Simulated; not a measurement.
# Cr (Im-3m, 2 atoms in the cell): vibrational entropy S against temperature, fitted and tested on a withheld row

System: Cr (Im-3m, 2 atoms in the cell), 2 Cr in the cell. Cell as run: a = 2.866, b = 2.866, c = 2.866 Å, angles 90.0, 90.0, 90.0°, 2 atoms. From the study “Lattice dynamics of Cr (Im-3m, 1 atom in the cell)”.

Method: DFT PBE, scalar-relativistic, plane waves, PAW. Settings shared by all rows: cutoff 420 eV, 16×16×16 k-mesh, 4×4×4 q-mesh, Gaussian occupations, smearing width 0.15 eV, collinear spin, starting moments -1.11 1.11 μB. The run is spin-polarised, with a total moment of 0.00 μB a cell (absolute 2.16). The program's warnings: eigensolver not converged. A phonon run warned that its eigensolver left some bands unconverged in a pass. These are harmonic frequencies at zero temperature: anharmonic shifts, linewidths and thermal expansion are left out.

Harmonic thermodynamic functions per atom, from the density of states. Interpolated from a 4×4×4 q mesh.

The table, with one value held back:

```tsv
temperature (K)	vibrational entropy S (J/mol-atom/K)
0	0.00
50	0.50
100	4.00
200	14.16
300	22.55
400	?
500	34.34
600	38.71
700	42.46
800	45.72
900	48.61
1000	51.20
```

Q: Choose a law, fit it, and give the withheld vibrational entropy S (temperature = 400 K).

**Law.** At high temperature the harmonic entropy is S = 3R [ln(T/θ₀) + 1] + b/T², with kθ₀ the geometric mean of ħω, so S − 3R ln T is a straight line in 1/T² (3R = 24.943 J/(mol K), T in K). Only rows from 300 K up are used. In symbols, S − 3R ln T = c0 + c1 (10⁴/T²), with vibrational entropy S in J/mol-atom/K.

**Fit.** Least squares on 7 rows: the means are 0.0338953 for 10⁴/T² and -120.768 for S − 3R ln T; the sums about the means are Sxx = 0.00758787 and Sxy = 0.103227. So c1 = Sxy/Sxx = 13.6042 and c0 = -120.768 − c1 × 0.0338953 = -121.229.

```tsv
temperature (K)	10⁴/T²	S − 3R ln T	computed	fit	computed − fit
300	0.11111	-119.7217	22.55	22.554	-0.004
500	0.04	-120.6735	34.34	34.329	0.011
600	0.027778	-120.8512	38.71	38.710	0.000
700	0.020408	-120.9462	42.46	42.455	0.005
800	0.015625	-121.0169	45.72	45.721	-0.001
900	0.012346	-121.0649	48.61	48.614	-0.004
1000	0.01	-121.1029	51.20	51.210	-0.010
```

The intercept is 3R (1 − ln θ₀), so θ₀ = exp(1 − c0/3R) = 351 K, or 244 cm⁻¹.

**Prediction.** At temperature = 400 K, 10⁴/T² = 0.0625, the fit gives S − 3R ln T = -120.3787, so the law predicts 29.069 J/mol-atom/K. The computed value is 29.08 J/mol-atom/K, 0.011 above the prediction (under 0.1 % of it). The row lies between fitted rows, so this is an interpolation.

The run (DFPT phonons, PBE, spin-polarised, Cr, 2 atoms, k-mesh 16×16×16, cutoff 420 eV, q-mesh 4×4×4) took 23 min on 4 threads of Arm Neoverse V1, shared host.

[Logs are printed without paths, hosts, clocks, repeated set-up lines and the standing remarks that a program may print on its own settings, such as how far it seeks lower states.]

[Hosts, paths, dates, database ids (printed as entryN), source tags and the programs' standing remarks are cut or masked in the printed files.]
